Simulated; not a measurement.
# Charge state 0 of Si_i (6-fold void) in Si3N4 (P6_3/m), part 2 of 2

How does the lattice of Si3N4 (P6_3/m) respond to Si_i (6-fold void) at charge 0, and which states lie at the filling edge? The model is a cell of 126 host atoms with 1 Si put in.

Plane-wave PAW DFT, PBEsol; relaxation and single points of a defect supercell.

So far. Step 2 (Relaxing the atoms, PBEsol): Among the atoms that came to bonding distance: Si52–Si127 2.52 Å (from 2.79).

## 3. Single point on the relaxed structure

Level of this step: plane-wave PAW DFT, PBEsol; single point of a neutral defect supercell on the structure relaxed with PBEsol; PAW set soft_1.

Defect states can disperse in a cell of this size, so the energy is taken again at a 2×2×2 shifted mesh, on the relaxed structure. This run also reports how far each state near the gap is spread, and the spin density at the nuclei.

The sampling is now a 2×2×2 shifted mesh.

q0_M2.point/input.yaml reads:

```yaml
crystal:
  checkpoint: "../q0_M2.relax.run"
  host: checkpoint
basis:
  ecutwfc: 420
  xc_grid: 2
hamiltonian:
  xc: pbesol
  pseudopotentials: { kind: paw, paw: { folder: soft_1 }, xc_functional: pbe }
kpoints:
  mp_grid: { grid: [2, 2, 2], shift: [0.5, 0.5, 0.5] }
magnetization:
  spin_polarized: true
  initial_magnetization: 2
  spin_locking: { lock_magnetization: hard }
scf:
  occupations: { method: fermi_dirac, width: 0.01 }
  max_iter: 80
output:
  forces: true
  eigenvalues: true
  charged_corrections:
    epsilon: [4.29, 4.29, 4.37]
    static_epsilon: [8.29, 8.29, 8.25]
    defect_position: [0.0, 1.0, 0.666667]
  eigenstates: { localisation: true }
  populations: true
  efg: {}
  band_densities: [{ bands: [v1, v1] }, { bands: [c1, c1] }]
  write_density: true
  write_potential: true
  volumetric_format: npy
checkpoint:
  read: "../q0_M2.relax.run"
  write: "../q0_M2.point.run"
  compress: false
  write_wavefunctions: false
  write_every: 100000
```

Started as:

```sh
dft run input.yaml --threads 4 --pin off --max-ram 15073MiB --backend cpu --events-out ev --progress --plain --runs-dir out
```

Numbers of over 12 decimals in the logs are rounded to 6 here.

The log of the run:

```text
[...]
crystal.checkpoint: the structure is that of <dir>, a `relax` run, at its step 16: its result, under pbesol at a charge of 0 e; 127 atoms read, 0 with a starting moment; crystal.structure_sha256 for this input is
[...]
Crystal: 127 atoms, lattice volume = 1318.628 Å³
Basis set: ecut = 420 eV, 25805 PW (Γ), exchange–correlation on 180×180×120 points (8 copies of the dense FFT grid, shifted against one another)
Bands: 418, of which v1, the nominal top of the filled ones, is band 290 counted from 1 (289 counted from 0)
Symmetry: 1 space group operations
[...]
k-points: 4 of 8 (time reversal used)
[...]
Starting moments: Σ|m| = 2 μB on 127 of 127 sites; this step starts from the density that it was given
[...]
SCF iter   5: F=-61579.794130 eV  HF=-61579.794130 eV  |F-HF|=1.34e-9  |Δ(HF+E_count)|=   2.45e-8  Δρ=3.10e-7 (↑3.03e-7 ↓3.10e-7)  dr2=5.99e-9  dr2_m=8.83e-11  M=2.000 μB ∫|m|=2.055 μB  ethr=6.04e-12  ⟨swp⟩=8.1  Hψ=16681  notcnv=0
SCF 1 converged in 5 iterations: F = -61579.794130 eV  dr2 = 5.99e-9
[...]
SCF converged after 5 iterations
Magnetization: 2.0000 μB (291.0000 up, 289.0000 down)
Absolute magnetization: 2.0577 μB (∫|ρ↑−ρ↓|, with the PAW one-centre terms)
[...]
Per-site moments (μB) at R_I (Å): [(0.000205507, 0.714823), (0.000152481, 0.714424), (0.000105683, 0.714038), [... 124 left out ...]
Free energy (F): -61579.794130 eV
[...]
Internal energy: -61579.794130 eV  (E = F + TS)
E sigma→0 (E₀):  -61579.794130 eV
Fermi energy:    11.128385 (↑ 11.549312, ↓ 9.992876) eV
[...]
--- Forces (eV/Å), atoms counted from 1 ---
  atom   1  Si     0.00110481     0.00112586     0.00062100
  atom   2  Si     0.00061588    -0.00330668    -0.00194395
  [... 40 atoms left out ...]
  atom  43  Si    -0.00089566     0.00236856     0.00033407
  [... 8 atoms left out ...]
  atom  52  Si    -0.00034748    -0.00988090    -0.00493974
  [... 16 atoms left out ...]
  atom  69  N     -0.00247479    -0.00330787     0.00211764
  [... 6 atoms left out ...]
  atom  76  N     -0.00244068     0.00237531    -0.00394939
  [... 7 atoms left out ...]
  atom  84  N     -0.00517043    -0.00468523     0.00239763
  [... 8 atoms left out ...]
  atom  93  Si     0.00245630     0.00081023    -0.00103203
  [... 18 atoms left out ...]
  atom 112  N      0.00299758     0.00177126     0.00120925
  [... 4 atoms left out ...]
  atom 117  N      0.00358498    -0.00172697     0.00251348
  [... 3 atoms left out ...]
  atom 121  N      0.00955615     0.00635553     0.00873465
  [... 5 atoms left out ...]
  atom 127  Si    -0.00430935    -0.00334345    -0.00191213
  max |Σ_I F_I| component: 4.06e-6 eV/Å
--- PAW observables at the nuclei: V_zz in 10²¹ V/m², potentials from the cell's mean, atoms counted from 1 ---
  [... 84 lines on atoms farther from the defect left out ...]
  atom  43  Si V_zz =    +1.176607   η = 0.9894   by run symmetry: allowed
            electrostatic potential = -1359.726644 V   contact ρ = 12820.701083 e/Å³   contact ρ_s (e/Å³): all electrons +0.012805, valence +0.013077
  [... 16 lines on atoms farther from the defect left out ...]
  atom  52  Si V_zz =    -1.967345   η = 0.3653   by run symmetry: allowed
[...]
atom  69  N  V_zz =    -4.856551   η = 0.0155   by run symmetry: allowed
[...]
atom  76  N  V_zz =    -4.541312   η = 0.0581   by run symmetry: allowed
[...]
atom  84  N  V_zz =    -2.359502   η = 0.1059   by run symmetry: allowed
[...]
atom  93  Si V_zz =    +1.132281   η = 0.9127   by run symmetry: allowed
[...]
atom 112  N  V_zz =    -4.805059   η = 0.0308   by run symmetry: allowed
[...]
atom 117  N  V_zz =    -4.758203   η = 0.0501   by run symmetry: allowed
[...]
atom 121  N  V_zz =    -4.545225   η = 0.0476   by run symmetry: allowed
[...]
atom 127  Si V_zz =    +9.480396   η = 0.0341   by run symmetry: allowed
[...]
--- Band table (eV; the first three rows and the last of 8) ---
[...]
[... further k-points left out ...]
--- Löwdin populations: 127 sites ---
  site symbol       q [e]    m [muB]
     0     Si      2.6462     0.0006
     1     Si      2.6415     0.0005
  [... 40 atoms left out ...]
    42     Si      2.6785    -0.0024
  [... 8 atoms left out ...]
    51     Si      2.7592     0.0759
  [... 16 atoms left out ...]
    68      N      5.8726     0.0326
  [... 6 atoms left out ...]
    75      N      5.8681     0.0589
  [... 7 atoms left out ...]
    83      N      5.8094    -0.0035
  [... 8 atoms left out ...]
    92     Si      2.6563     0.0042
  [... 18 atoms left out ...]
   111      N      5.8828     0.0149
  [... 4 atoms left out ...]
   116      N      5.8767     0.0407
  [... 3 atoms left out ...]
   120      N      5.8732     0.0846
  [... 5 atoms left out ...]
   126     Si      4.0135     1.2758
  spilling = 0.014150 (of n_electrons = 580.000000)
--- Band densities, each state counted as filled ---
  window                                       electrons  max residual (eV)  cut levels
  bands: [v1, v1]                    1.000000 + 1.000000             3.5e-4           0
  bands: [c1, c1]                    1.000000 + 1.000000             4.2e-4           0
```

Elapsed: 7.4 min, on 4 threads of Arm Neoverse V2, shared host; peak memory 9.9 GiB.

In the SCF lines HF is the Harris–Foulkes energy and dr2 the Hartree energy of the density residual, in eV; the loop may stop once dr2 is under the threshold and the program's other checks hold. Hψ counts applications of the Hamiltonian.

Under PBEsol at a 2×2×2 shifted mesh the largest force component on this structure is 0.02 eV/Å.

From eigenstates.tsv, first k-point; energies on the run's zero. The participation number counts the atoms that a state is spread over, of 127; bands count from 0.

```tsv
spin	band	energy (eV)	occupation	participation	largest share on	share
down	283	7.769	1.00	56.5	N62	0.04
down	284	7.875	1.00	30.8	N105	0.07
down	285	7.947	1.00	30.8	N62	0.07
down	286	7.980	1.00	73.9	N24	0.02
down	287	8.056	1.00	35.3	N62	0.09
down	288	8.442	1.00	6.4	Si127	0.33
down	289	11.547	0.00	6.7	Si127	0.35
down	290	11.598	0.00	3.9	Si127	0.50
down	291	12.661	0.00	19.4	Si127	0.19
down	292	12.797	0.00	90.1	Si60	0.02
down	293	12.844	0.00	103.0	Si127	0.03
up	285	7.939	1.00	33.5	N20	0.07
up	286	7.963	1.00	67.0	N24	0.04
up	287	8.022	1.00	11.3	Si127	0.21
up	288	8.050	1.00	36.5	N62	0.09
up	289	10.544	1.00	3.3	Si127	0.54
up	290	10.711	1.00	6.0	Si127	0.37
up	291	12.413	0.00	10.5	Si127	0.27
up	292	12.762	0.00	84.1	Si60	0.03
up	293	12.818	0.00	67.8	Si102	0.04
up	294	12.822	0.00	85.8	Si102	0.03
up	295	12.899	0.00	106.3	Si102	0.02
```

Under PBEsol at the first k-point of a 2×2×2 shifted mesh, the highest filled state is spin up, spread over 6 of 127 atoms, and the lowest empty one, 0.84 eV above it, is spin down, spread over 7 of 127 atoms.

Löwdin populations of the atoms near the centre, and their excess over far atoms of the same element, which can also hold differences between inequivalent host sites (the log counts sites from 0):

```tsv
atom	distance from the centre (Å)	electrons	excess
Si127	0.77	4.014	1.370
N84	2.45	5.809	-0.094
N112	2.54	5.883	-0.020
N117	2.61	5.877	-0.026
N69	2.65	5.873	-0.031
N121	2.69	5.873	-0.030
N76	2.71	5.868	-0.035
Si52	2.75	2.759	0.116
```

The largest moments in the atoms' spheres: Si127 0.35, N121 0.06, N79 0.06, N76 0.04, N117 0.03, N75 0.03 μB.

Isotropic hyperfine couplings from the contact spin densities (Fermi contact term with core polarisation, no dipolar part), the largest:

```tsv
atom	isotope	distance from the centre (Å)	contact spin density (e/Å³)	A (MHz)
Si52	29Si	2.75	0.242	-15.9
Si60	29Si	3.51	0.202	-13.3
Si102	29Si	2.82	0.201	-13.2
N121	14N	2.69	0.489	11.7
N79	14N	3.40	0.488	11.7
N76	14N	2.71	0.213	5.1
N117	14N	2.61	0.206	4.9
N75	14N	3.33	0.205	4.9
Si127	29Si	0.77	-0.0485	3.2
Si10	29Si	4.55	0.0477	-3.1
```

Spin density in the ac plane at fractional y = 0.000, through the centre, with atoms of Si and N within 0.45 Å of it.

Values in e/Å³, 13 rows by 16 columns, each cell a mean:
```
 0.00  0.00  0.00  0.00  0.00  0.00  0.00  0.00  0.00  0.00  0.00  0.00  0.00  0.00  0.00  0.00
 0.00  0.00  0.00  0.00  0.00  0.00  0.00  0.00  0.00  0.00  0.00  0.00  0.00  0.00  0.00  0.00
 0.02  0.01  0.00  0.00  0.00  0.00  0.00  0.00  0.00  0.00  0.00  0.00  0.00  0.00  0.00  0.02
 0.08  0.02  0.00  0.00  0.00  0.00  0.00  0.00  0.00  0.00  0.00  0.00  0.00  0.00  0.02  0.09
 0.07  0.01  0.00  0.00  0.00  0.00  0.00  0.00  0.00  0.00  0.00  0.00  0.00  0.00  0.05  0.12
 0.02 -0.01  0.00  0.00  0.00  0.00  0.00  0.00  0.00  0.00  0.00  0.00  0.00  0.01  0.06  0.08
 0.10  0.02  0.00  0.00  0.00  0.00  0.00  0.00  0.00  0.00  0.00  0.00  0.00  0.00  0.04  0.13
 0.05  0.01  0.00  0.00  0.00  0.00  0.00  0.00  0.00  0.00  0.00  0.00  0.00  0.00  0.01  0.05
 0.01  0.00  0.00  0.00  0.00  0.00  0.00  0.00  0.00  0.00  0.00  0.00  0.00  0.00  0.00  0.01
 0.00  0.00  0.00  0.00  0.00  0.00  0.00  0.00  0.00  0.00  0.00  0.00  0.00  0.00  0.00  0.00
 0.00  0.00  0.00  0.00  0.00  0.00  0.00  0.00  0.00  0.00  0.00  0.00  0.00  0.00  0.00  0.00
 0.00  0.00  0.00  0.00  0.00  0.00  0.00  0.00  0.00  0.00  0.00  0.00  0.00  0.00  0.00  0.00
 0.00  0.00  0.00  0.00  0.00  0.00  0.00  0.00  0.00  0.00  0.00  0.00  0.00  0.00  0.00  0.00
```
Columns run along a (13.2 Å), rows up along c (8.7 Å). Atoms in or near the plane, at fractional coordinates: Si at (0.21, 0.08), Si at (0.79, 0.25), N at (0.67, 0.25), N at (0.33, 0.08), Si at (0.22, 0.42), Si at (0.78, 0.58), N at (0.67, 0.58), N at (0.34, 0.41), Si at (0.22, 0.75), Si at (0.79, 0.92), N at (0.67, 0.92), N at (0.34, 0.75), Si at (0.00, 0.58).

Electrostatic potential energy in the ac plane at fractional y = 0.000, through the centre, with atoms of Si and N within 0.45 Å of it. With pseudopotentials it is smooth inside the atoms' cores, unlike the true potential.

Values in eV, 13 rows by 16 columns, each cell a mean:
```
 14  13   9   5  11  13  13  13  12   8 -22 -12 -22 -17  10  14
 14  13   8   3  10  12  12  13  12   9 -18  -9 -21 -15  10  14
 14  12  -6 -23  -7 -21   4  11  13  12  12  11   3   6  12  14
 10  11  -9 -22 -10 -26   3  11  13  12  13  11   6   8  12   9
-12   9   6  -2   8   9  12  12  12  10 -11  -3 -18 -10   7 -14
-18   8  10   7  11  13  13  13  12   7 -26 -15 -23 -17   4 -18
  0  10  -1 -17   1  -6   9  12  12  11   5   7  -6   1   9  -1
 13  11 -12 -21 -15 -30   0  11  13  13  13  12   8   9  12  13
 14  13   2 -14   3  -3  10  12  12  11   1   5  -9  -4  11  14
 14  13  10   7  11  13  13  13  12   7 -27 -16 -21 -18   9  14
 14  13   4  -6   7   6  11  12  12  10  -6   0 -15  -8  11  14
 14  11 -12 -22 -12 -28   2  11  13  13  13  12   7   8  13  14
 14  12  -6 -21  -3 -15   7  11  13  12  10  10   1   4  12  14
```
Columns run along a (13.2 Å; values clipped at the 3rd and 97th percentile), rows up along c (8.7 Å). Atoms in or near the plane, at fractional coordinates: Si at (0.21, 0.08), Si at (0.79, 0.25), N at (0.67, 0.25), N at (0.33, 0.08), Si at (0.22, 0.42), Si at (0.78, 0.58), N at (0.67, 0.58), N at (0.34, 0.41), Si at (0.22, 0.75), Si at (0.79, 0.92), N at (0.67, 0.92), N at (0.34, 0.75), Si at (0.00, 0.58).

Valence density in the ac plane at fractional y = 0.000, through the centre, with atoms of Si and N within 0.45 Å of it. It is the smooth field of the valence electrons, not physical close to the nuclei.

Ten even steps from '0' (0.0 e/Å³) to '9' (3.5 e/Å³), each cell a mean:
```
0000000000000000000000137631000000000
0000000000000000000000169962100000000
0000000000000000000000148842100000000
0000000000112110000000023321000000000
0000000001257520000000000000000000000
0000000001389841000000000000000000000
0000000001269731000000000000000000000
1000000000123310000000012210000000001
0100000000000000000000136631000000010
0000000000000000000000269952100000000
0000000000000000000000159842000000000
1000000000011100000000023321000000011
0000000001247520000000000000000000000
0000000001389841000000000000000000000
0000000001369731000000000000000000000
0000000000124310000000012210000000000
0000000000001000000000136631000000000
0000000000000000000000169962100000000
0000000000000000000000159952100000000
0000001000112100000000023321000000000
0000000001257520000000000000001000000
0000000001389831000000000000000000000
0000000001379730000000000000000000000
0000000000124310000000011110001000000
```
Columns run along a (13.2 Å), rows up along c (8.7 Å). Atoms in or near the plane, at fractional coordinates: Si at (0.21, 0.08), Si at (0.79, 0.25), N at (0.67, 0.25), N at (0.33, 0.08), Si at (0.22, 0.42), Si at (0.78, 0.58), N at (0.67, 0.58), N at (0.34, 0.41), Si at (0.22, 0.75), Si at (0.79, 0.92), N at (0.67, 0.92), N at (0.34, 0.75), Si at (0.00, 0.58).

## 4. Results

* charge: 0
* total moment: 2.00 μB, locked in the input
* energy over the lowest state of this charge, uncorrected: 0.04 eV
* energy gained in the first finished relaxation of this state as set up: 5.37 eV, from the start as set up
* largest displacement from the places given at the start: 0.76 Å
* neighbours of Si127: N 2.12, Si 2.52, N 2.64, Si 2.66, N 2.76, N 2.80, N 2.81 Å
* highest filled state at the first k-point: spin up, spread over 6 of 127 atoms
* lowest empty state at the first k-point: 0.84 eV above it, spin down, spread over 7 of 127 atoms
* largest contact hyperfine coupling: -15.9 MHz (29Si, Si52)

In words: At charge 0 the cell relaxes by 5.37 eV from its start (a figure that depends in part on that start) in its first finished relaxation; after the last one (PBEsol) atoms stand up to 0.76 Å from the places given at the start; at the first k-point the highest filled state is spread over 6 of 127 atoms and the lowest empty one lies 0.84 eV above it. Another run of this charge, with another spin or start, lies 0.04 eV lower under PBEsol at a 2×2×2 shifted mesh, a margin that sampling or further relaxation can turn. The energy fell by 5.370 eV from the randomly displaced start; against the sites as typed, Si127 ends farthest off, by 0.76 Å, once the mean shift is taken out. Si127 ends 0.77 Å from where it was put, so the defect's name tells the start alone. Limits: the images are only 8.7 Å apart; PBEsol makes the gap too small and tends to spread out bound carriers.

[Logs are printed without paths, hosts, clocks, repeated set-up lines and the standing remarks that a program may print on its own settings, such as how far it seeks lower states.]

[Hosts, paths, dates, database ids (printed as entryN), source tags and the programs' standing remarks are cut or masked in the printed files.]

[A defect's name tells the site on which it was built; relaxed atoms can leave that site.]

[For some hosts the program warned that the k-mesh of the response run may be too coarse for force constants and the static dielectric constant; such warnings are not shown here.]
